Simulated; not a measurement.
# Na2MoO4 (Fd-3m): Cs_Na, q = 0

Wanted: the geometry of Cs_Na at charge 0 in Na2MoO4 (Fd-3m), and the states that it brings. We take a cell of 56 host atoms with 1 Na taken out and 1 Cs put in.

Method: plane-wave PAW DFT, PBEsol; relaxation and single points of a defect supercell.

## Step 1: Set-up

The cell holds 56 atoms: 15 Na, 1 Cs, 8 Mo and 32 O. Cell: a = 9.086 Å, b = 9.086 Å, c = 9.086 Å, α = 90.0°, β = 90.0°, γ = 90.0°. It derives from Na2MoO4 (space group Fd-3m). Nearest the centre at fractional (0.375, 0.625, 0.875): Cs14 at 0.00 Å, O25 at 2.39 Å, O44 at 2.39 Å, O34 at 2.39 Å, O54 at 2.39 Å, O50 at 2.39 Å, O30 at 2.39 Å, Na7 at 3.21 Å.

The host's dielectric constants go in as inputs: 2.94 for the electrons alone, 6.43 with the ions, from a response run on this crystal (DFPT, PBEsol) at that run's own cell.

The cell's shortest repeat is 9.1 Å.

## Step 2: Relaxation, PBEsol

Each atom starts 0.05 Å or so off its site in a random direction: a symmetric start keeps its symmetry, and would miss off-centre moves and Jahn–Teller distortions. Forces are taken at one point at (¼, ¼, ¼).

File q0.relax/input.yaml:

```yaml
crystal:
  lattice:
    - [9.08573038, 0.0, 0.0]
    - [0.0, 9.08573038, 0.0]
    - [0.0, 0.0, 9.08573038]
  atoms:
    - { symbol: Na, position: [0.125, 0.125, 0.125] }
    - { symbol: Na, position: [0.125, 0.625, 0.625] }
    - { symbol: Na, position: [0.625, 0.125, 0.625] }
    - { symbol: Na, position: [0.625, 0.625, 0.125] }
    - { symbol: Na, position: [0.125, 0.375, 0.375] }
    - { symbol: Na, position: [0.125, 0.875, 0.875] }
    - { symbol: Na, position: [0.625, 0.375, 0.875] }
    - { symbol: Na, position: [0.625, 0.875, 0.375] }
    - { symbol: Na, position: [0.375, 0.375, 0.125] }
    - { symbol: Na, position: [0.375, 0.875, 0.625] }
    - { symbol: Na, position: [0.875, 0.375, 0.625] }
    - { symbol: Na, position: [0.875, 0.875, 0.125] }
    - { symbol: Na, position: [0.375, 0.125, 0.375] }
    - { symbol: Cs, position: [0.375, 0.625, 0.875] }
    - { symbol: Na, position: [0.875, 0.125, 0.875] }
    - { symbol: Na, position: [0.875, 0.625, 0.375] }
    - { symbol: Mo, position: [0.0, 0.0, 0.5] }
    - { symbol: Mo, position: [0.0, 0.5, 0.0] }
    - { symbol: Mo, position: [0.5, 0.0, 0.0] }
    - { symbol: Mo, position: [0.5, 0.5, 0.5] }
    - { symbol: Mo, position: [0.25, 0.25, 0.75] }
    - { symbol: Mo, position: [0.25, 0.75, 0.25] }
    - { symbol: Mo, position: [0.75, 0.25, 0.25] }
    - { symbol: Mo, position: [0.75, 0.75, 0.75] }
    - { symbol: O, position: [0.36275759, 0.36275759, 0.86275759] }
    - { symbol: O, position: [0.36275759, 0.86275759, 0.36275759] }
    - { symbol: O, position: [0.86275759, 0.36275759, 0.36275759] }
    - { symbol: O, position: [0.86275759, 0.86275759, 0.86275759] }
    - { symbol: O, position: [0.38724241, 0.11275759, 0.11275759] }
    - { symbol: O, position: [0.38724241, 0.61275759, 0.61275759] }
    - { symbol: O, position: [0.88724241, 0.11275759, 0.61275759] }
    - { symbol: O, position: [0.88724241, 0.61275759, 0.11275759] }
    - { symbol: O, position: [0.11275759, 0.11275759, 0.38724241] }
    - { symbol: O, position: [0.11275759, 0.61275759, 0.88724241] }
    - { symbol: O, position: [0.61275759, 0.11275759, 0.88724241] }
    - { symbol: O, position: [0.61275759, 0.61275759, 0.38724241] }
    - { symbol: O, position: [0.11275759, 0.38724241, 0.11275759] }
    - { symbol: O, position: [0.11275759, 0.88724241, 0.61275759] }
    - { symbol: O, position: [0.61275759, 0.38724241, 0.61275759] }
    - { symbol: O, position: [0.61275759, 0.88724241, 0.11275759] }
    - { symbol: O, position: [0.13724241, 0.13724241, 0.86275759] }
    - { symbol: O, position: [0.13724241, 0.63724241, 0.36275759] }
    - { symbol: O, position: [0.63724241, 0.13724241, 0.36275759] }
    - { symbol: O, position: [0.63724241, 0.63724241, 0.86275759] }
    - { symbol: O, position: [0.13724241, 0.36275759, 0.63724241] }
    - { symbol: O, position: [0.13724241, 0.86275759, 0.13724241] }
    - { symbol: O, position: [0.63724241, 0.36275759, 0.13724241] }
    - { symbol: O, position: [0.63724241, 0.86275759, 0.63724241] }
    - { symbol: O, position: [0.38724241, 0.38724241, 0.38724241] }
    - { symbol: O, position: [0.38724241, 0.88724241, 0.88724241] }
    - { symbol: O, position: [0.88724241, 0.38724241, 0.88724241] }
    - { symbol: O, position: [0.88724241, 0.88724241, 0.38724241] }
    - { symbol: O, position: [0.36275759, 0.13724241, 0.63724241] }
    - { symbol: O, position: [0.36275759, 0.63724241, 0.13724241] }
    - { symbol: O, position: [0.86275759, 0.13724241, 0.13724241] }
    - { symbol: O, position: [0.86275759, 0.63724241, 0.63724241] }
  host:
    repeats: [1, 1, 1]
    atoms:
      - { symbol: Na, position: [0.125, 0.125, 0.125] }
      - { symbol: Na, position: [0.125, 0.625, 0.625] }
      # ... 54 more atoms of the perfect host
basis:
  ecutwfc: 420
  xc_grid: 2
hamiltonian:
  xc: pbesol
kpoints:
  mp_grid: { grid: [1, 1, 1], shift: [0.25, 0.25, 0.25] }
scf:
  occupations: { method: fixed }
  max_iter: 100
output:
  forces: true
  charged_corrections:
    epsilon: 2.94
    static_epsilon: 6.43
    defect_position: [0.375, 0.625, 0.875]
relax:
  f_tol: 0.02
  max_steps: 80
  random_displacement: { amplitude: 0.05, seed: 3924 }
checkpoint:
  write: "../q0.relax.run"
  compress: false
  write_wavefunctions: true
  write_every: 100000
```

Run with:

```sh
$ dft run input.yaml --threads 4 --pin off --max-ram 7536MiB --backend cpu --events-out ev --progress --plain --runs-dir out
```

Numbers of over 12 decimals in the logs are rounded to 6 here.

The program printed:

```text
[... repeated set-up lines and file paths are left out, and long positions are rounded to six places ...]
Engine: dft, aarch64-unknown-linux-gnu
Pseudopotentials: kind: paw
Pseudopotential: Na, paw, valence charge 9, recommended cutoff 420 eV (normal), Na.paw
Pseudopotential: Cs, paw, valence charge 9, recommended cutoff 420 eV (normal), Cs.paw
Pseudopotential: Mo, paw, valence charge 14, recommended cutoff 420 eV (normal), Mo.paw
Pseudopotential: O, paw, valence charge 6, recommended cutoff 420 eV (normal), O.paw
Functional definition: PBEsol
  exchange = pbesol_x
  correlation = pbesol_c
Crystal: 56 atoms, lattice volume = 750.032 Å³
Basis set: ecut = 420 eV, 14771 PW (Γ), exchange–correlation on 128×128×128 points (8 copies of the dense FFT grid, shifted against one another)
Bands: 280, of which v1, the nominal top of the filled ones, is band 224 counted from 1 (223 counted from 0)
Symmetry: 1 space group operations
k-points: 1
Non-local potential: Na, projectors of the file, l = 0: 3, l = 1: 2, l = 2: 1
Non-local potential: Cs, projectors of the file, l = 0: 3, l = 1: 2, l = 2: 2, l = 3: 2
Non-local potential: Mo, projectors of the file, l = 0: 3, l = 1: 2, l = 2: 2, l = 3: 1
Non-local potential: O, projectors of the file, l = 0: 2, l = 1: 2, l = 2: 1
PAW form: soft (Blöchl's): semilocal exchange-correlation on the pseudo side does not see the compensation charge
PAW frozen core: Na, regenerated for the run's functional, and the local potential with it (the file was generated under x = pbe(κ = 0.804, μ = 0.219515), c = pbe(β = 0.066725))
PAW frozen core: Cs, regenerated for the run's functional, and the local potential with it (the file was generated under x = pbe(κ = 0.804, μ = 0.219515), c = pbe(β = 0.066725))
PAW frozen core: Mo, regenerated for the run's functional, and the local potential with it (the file was generated under x = pbe(κ = 0.804, μ = 0.219515), c = pbe(β = 0.066725))
PAW frozen core: O, regenerated for the run's functional, and the local potential with it (the file was generated under x = pbe(κ = 0.804, μ = 0.219515), c = pbe(β = 0.066725))
PAW one-centre angular grid: Na, 110 points (default); XC on 64 Gauss nodes
PAW one-centre angular grid: Cs, 194 points (default); XC on 64 Gauss nodes
PAW one-centre angular grid: Mo, 590 points (default); XC on 64 Gauss nodes
PAW one-centre angular grid: O, 110 points (default); XC on 64 Gauss nodes
Initial density: superposition of atomic densities (neutral atoms: chi_scale 0, normalization atom), corrected by the library's trained network
Initial wavefunctions: pseudopotential atomic-orbital guess
Functional: x = pbesol(κ = 0.804, μ = 0.123457), c = pbesol(β = 0.046)
SCF iter   1: F=—  HF=-84880.656900 eV  |F-HF|=—  |Δ(HF+E_count)|=         —  Δρ=1.42e-2  dr2=1.48e0  ethr=1.77e-3  ⟨swp⟩=5.0  Hψ=834  notcnv=0  defer=48
preconditioner: auto → Resta (q_TF=auto, 2.504 Å⁻¹)  ε∞=3.7  [insulator: Δε(μ)=3.139 eV  Ē_g=15.514 eV  n_scr=202 (ndim 8)  ℏωp=25.5 eV  f_vac=0.043  ε∞_Penn≈3.7]
SCF iter   2: F=—  HF=-84880.442060 eV  |F-HF|=—  |Δ(HF+E_count)|=   2.15e-1  Δρ=7.44e-3  dr2=5.28e-1  ethr=3.30e-4  ⟨swp⟩=2.0  Hψ=435  notcnv=0  defer=51
SCF iter   3: F=—  HF=-84880.353619 eV  |F-HF|=—  |Δ(HF+E_count)|=   8.84e-2  Δρ=1.60e-3  dr2=2.02e-2  ethr=1.18e-4  ⟨swp⟩=2.0  Hψ=336  notcnv=0  defer=54
SCF iter   4: F=—  HF=-84880.349991 eV  |F-HF|=—  |Δ(HF+E_count)|=   3.63e-3  Δρ=6.41e-4  dr2=3.64e-3  ethr=4.52e-6  ⟨swp⟩=2.0  Hψ=424  notcnv=0  defer=54
SCF iter   5: F=—  HF=-84880.357340 eV  |F-HF|=—  |Δ(HF+E_count)|=   7.35e-3  Δρ=3.83e-4  dr2=1.42e-3  ethr=8.13e-7  ⟨swp⟩=3.0  Hψ=396  notcnv=0  defer=54
SCF iter   6: F=—  HF=-84880.357147 eV  |F-HF|=—  |Δ(HF+E_count)|=   1.93e-4  Δρ=9.30e-5  dr2=7.68e-5  ethr=3.16e-7  ⟨swp⟩=2.0  Hψ=335  notcnv=0  defer=54
SCF iter   7: F=—  HF=-84880.357160 eV  |F-HF|=—  |Δ(HF+E_count)|=   1.30e-5  Δρ=7.96e-5  dr2=5.34e-5  ethr=1.71e-8  ⟨swp⟩=2.0  Hψ=366  notcnv=0  defer=54
SCF iter   8: F=-84880.357156 eV  HF=-84880.357157 eV  |F-HF|=1.41e-6  |Δ(HF+E_count)|=   2.55e-6  Δρ=1.67e-5  dr2=2.82e-6  ethr=2.23e-9  ⟨swp⟩=3.0  Hψ=873  notcnv=0
SCF 1 converged in 8 iterations: F = -84880.357156 eV  dr2 = 2.82e-6
  greatest PAW one-centre occupation: 0.999 electrons in one spin orbital (limit 2), on the Na atom at site 3 (counted from 0), in its partial waves of l = 0
relax step   1: F+E_penalty+E_count = -84880.35715605 eV  Δ(F+E_penalty+E_count) = +0.000e0 eV  max|allowed force component| = 4.076e0 eV/Å  Δτ_max = 0.0000 Å  (8 SCF iters, dr2 threshold 1.00e-5 eV, accepted)
[... the SCF cycles and remarks between the steps are left out from here to the last step ...]
relax step   2: F+E_penalty+E_count = -84883.24908063 eV  Δ(F+E_penalty+E_count) = -2.892e0 eV  max|allowed force component| = 1.164e0 eV/Å  Δτ_max = 0.1981 Å  (7 SCF iters, dr2 threshold 1.00e-4 eV, accepted)
relax step   3: F+E_penalty+E_count = -84883.90085642 eV  Δ(F+E_penalty+E_count) = -6.518e-1 eV  max|allowed force component| = 2.755e-1 eV/Å  Δτ_max = 0.1468 Å  (7 SCF iters, dr2 threshold 8.47e-5 eV, accepted)
relax step   4: F+E_penalty+E_count = -84883.97343445 eV  Δ(F+E_penalty+E_count) = -7.258e-2 eV  max|allowed force component| = 1.688e-1 eV/Å  Δτ_max = 0.0890 Å  (7 SCF iters, dr2 threshold 4.74e-6 eV, accepted)
relax step   5: F+E_penalty+E_count = -84883.98576571 eV  Δ(F+E_penalty+E_count) = -1.233e-2 eV  max|allowed force component| = 7.495e-3 eV/Å  Δτ_max = 0.0179 Å  (7 SCF iters, dr2 threshold 1.78e-6 eV, accepted)
iter 1 solved again at ethr=3.11e-10 eV; its pass at ethr=3.10e-3 eV (dr2=1.39e-6 eV) is discarded
SCF iter   1: F=—  HF=-84883.982584 eV  |F-HF|=—  |Δ(HF+E_count)|=         —  Δρ=1.84e-5  dr2=1.44e-6  ethr=3.11e-10  ⟨swp⟩=2.0  Hψ=823  notcnv=0  defer=40
SCF iter   2: F=—  HF=-84883.985765 eV  |F-HF|=—  |Δ(HF+E_count)|=   3.18e-3  Δρ=1.07e-5  dr2=5.33e-7  ethr=3.11e-10  ⟨swp⟩=3.0  Hψ=588  notcnv=0  defer=40
SCF iter   3: F=—  HF=-84883.985766 eV  |F-HF|=—  |Δ(HF+E_count)|=   9.03e-8  Δρ=6.43e-6  dr2=2.06e-7  ethr=1.19e-10  ⟨swp⟩=2.0  Hψ=438  notcnv=0  defer=40
SCF iter   4: F=-84883.985766 eV  HF=-84883.985766 eV  |F-HF|=5.36e-9  |Δ(HF+E_count)|=   1.43e-7  Δρ=3.97e-6  dr2=9.92e-8  ethr=2.23e-11  ⟨swp⟩=3.0  Hψ=724  notcnv=0
SCF 6 converged in 4 iterations: F = -84883.985766 eV  dr2 = 9.92e-8
relax step   6: F+E_penalty+E_count = -84883.98576572 eV  Δ(F+E_penalty+E_count) = -1.056e-8 eV  max|allowed force component| = 7.507e-3 eV/Å  Δτ_max = 0.0000 Å  (4 SCF iters, accepted)
NSCF: frozen V_eff on 1 k-points
the band table was solved once a step of the walk had ended and its energy, with any forces and stress, was formed, with the checks that follow a solve (1089 applications of the Hamiltonian). They found nothing against the state; [...]
SCF converged after 4 iterations
Free energy (F): -84883.985766 eV
Harris-Foulkes:  -84883.985766 eV  (|F-HF|=5.36e-9)
Internal energy: -84883.985766 eV  (E = F + TS)
E sigma→0 (E₀):  -84883.985766 eV
Fermi energy:    4.737217 eV
--- Per-component energies (eV) ---
  E_band       = -5222.654827
  E_kinetic    = 11059.129719
  E_local      = -40913.488369  (includes V_loc(G=0)·N_el)
  E_nonlocal   = 4460.246618
  E_hartree    = 14371.689823
  E_xc         = -4531.289530
  E_vxc        = -5678.058404  (∫ρ·V_xc dr)
  E_paw        = -38798.891815  (= ΣΔE_a)
  E_vpaw       = -2893.940859  (= ΣTr[D̂ρ^β])
  E_aug_tail   = 0.079164  (compensation charges beyond the density's cutoff)
  E_ewald      = -30535.229550
  E_core_change = 3.768174  (= ΣΔE_core)
  E_smearing   = -0.000000  (= −TS)
  E_closure    = 0.000000  (closes the sum)
  Σ components = -84883.985766   (vs F -84883.985766, Δ=0.00e0)
--- Forces (eV/Å), atoms counted from 1 ---
  atom   1  Na     0.00188234    -0.00038089    -0.00107260
  atom   2  Na    -0.00196506     0.00109936    -0.00157432
  [... 3 atoms left out ...]
  atom   6  Na    -0.00058938    -0.00051861    -0.00013671
  [... 3 atoms left out ...]
  atom  10  Na    -0.00088598     0.00104625    -0.00133148
  [... 3 atoms left out ...]
  atom  14  Cs    -0.00115768    -0.00085504    -0.00403267
  [... 10 atoms left out ...]
  atom  25  O      0.00129036     0.00036675     0.00189532
  [... 4 atoms left out ...]
  atom  30  O     -0.00223268     0.00554566     0.00499687
  [... 3 atoms left out ...]
  atom  34  O      0.00299323     0.00405203    -0.00077879
  [... 9 atoms left out ...]
  atom  44  O     -0.00408245    -0.00159828     0.00304440
  [... 5 atoms left out ...]
  atom  50  O     -0.00045609    -0.00024592    -0.00066145
  [... 3 atoms left out ...]
  atom  54  O      0.00153674    -0.00238446    -0.00307403
  [... 2 atoms left out ...]
  max |Σ_I F_I| component: 4.35e-5 eV/Å
--- Band table (eV) ---
  k-point 0: bands = ["-55.5849", "-55.5847", "-55.5844", "-55.5842", [... 272 left out ...] "14.0105", "14.2917", "14.4981", "14.6795"]
--- Relaxed structure (6 steps of the walk, 6 accepted, 0 SCFs on fresh bases) ---
  F+E_penalty+E_count = -84883.98576572 eV   max|allowed force component| = 7.507e-3 eV/Å
  atoms:
    - { symbol: Na, position: [0.127238, 0.124050, 0.121661] }
    - { symbol: Na, position: [0.120352, 0.626732, 0.620781] }
    [... 3 atoms left out ...]
    - { symbol: Na, position: [0.120193, 0.878146, 0.871893] }
    [... 3 atoms left out ...]
    - { symbol: Na, position: [0.371518, 0.878074, 0.620752] }
    [... 3 atoms left out ...]
    - { symbol: Cs, position: [0.374403, 0.624273, 0.875049] }
    [... 10 atoms left out ...]
    - { symbol: O, position: [0.369582, 0.323816, 0.870074] }
    [... 4 atoms left out ...]
    - { symbol: O, position: [0.378926, 0.619300, 0.574467] }
    [... 3 atoms left out ...]
    - { symbol: O, position: [0.073900, 0.619382, 0.879328] }
    [... 9 atoms left out ...]
    - { symbol: O, position: [0.674858, 0.628447, 0.870100] }
    [... 5 atoms left out ...]
    - { symbol: O, position: [0.378685, 0.924615, 0.879185] }
    [... 3 atoms left out ...]
    - { symbol: O, position: [0.369737, 0.628440, 0.175426] }
    [... 2 atoms left out ...]
```

Elapsed: 91 s, on 4 threads of Arm Neoverse N1, shared host; peak memory 1.5 GiB; 5.7 min of CPU time.

The steps of the relaxation:

```
step  energy less that of the first step (eV)  largest force component (eV/Å)
   1                                   0.0000                          4.0758
   2                                  -2.8919                          1.1642
   3                                  -3.5437                          0.2755
   4                                  -3.6163                          0.1688
   5                                  -3.6286                          0.0075
   6                                  -3.6286                          0.0075
```

The atoms that moved most (Å, from the sites as typed, ahead of the random displacement, the mean shift of all atoms taken out):

```
atom      dx      dy      dz  length
 O54   0.070  -0.071   0.349   0.363
 O50  -0.071   0.349  -0.071   0.363
 O44   0.348  -0.071   0.069   0.362
 O34  -0.346   0.069  -0.070   0.360
 O30  -0.069   0.068  -0.346   0.359
 O25   0.069  -0.345   0.069   0.358
Mo22  -0.013   0.014   0.128   0.129
Mo24   0.127   0.014  -0.013   0.129
```

The largest force component ends at 0.0075 eV/Å, within the tolerance of 0.02 eV/Å. The energy fell by 3.63 eV, counted from the randomly displaced start.

Neighbours of Cs14 at the end:

```
atom  distance (Å)
 O50         2.729
 O54         2.730
 O44         2.730
 O25         2.731
 O34         2.731
 O30         2.732
 Na4         3.262
 Na9         3.264
 Na6         3.264
Na10         3.264
 Na7         3.265
 Na2         3.266
```

(Part 1 of 2 ends here.)

[Logs are printed without paths, hosts, clocks, repeated set-up lines and the standing remarks that a program may print on its own settings, such as how far it seeks lower states.]

[Hosts, paths, dates, database ids (printed as entryN), source tags and the programs' standing remarks are cut or masked in the printed files.]

[A defect's name tells the site on which it was built; relaxed atoms can leave that site.]

[For some hosts the program warned that the k-mesh of the response run may be too coarse for force constants and the static dielectric constant; such warnings are not shown here.]
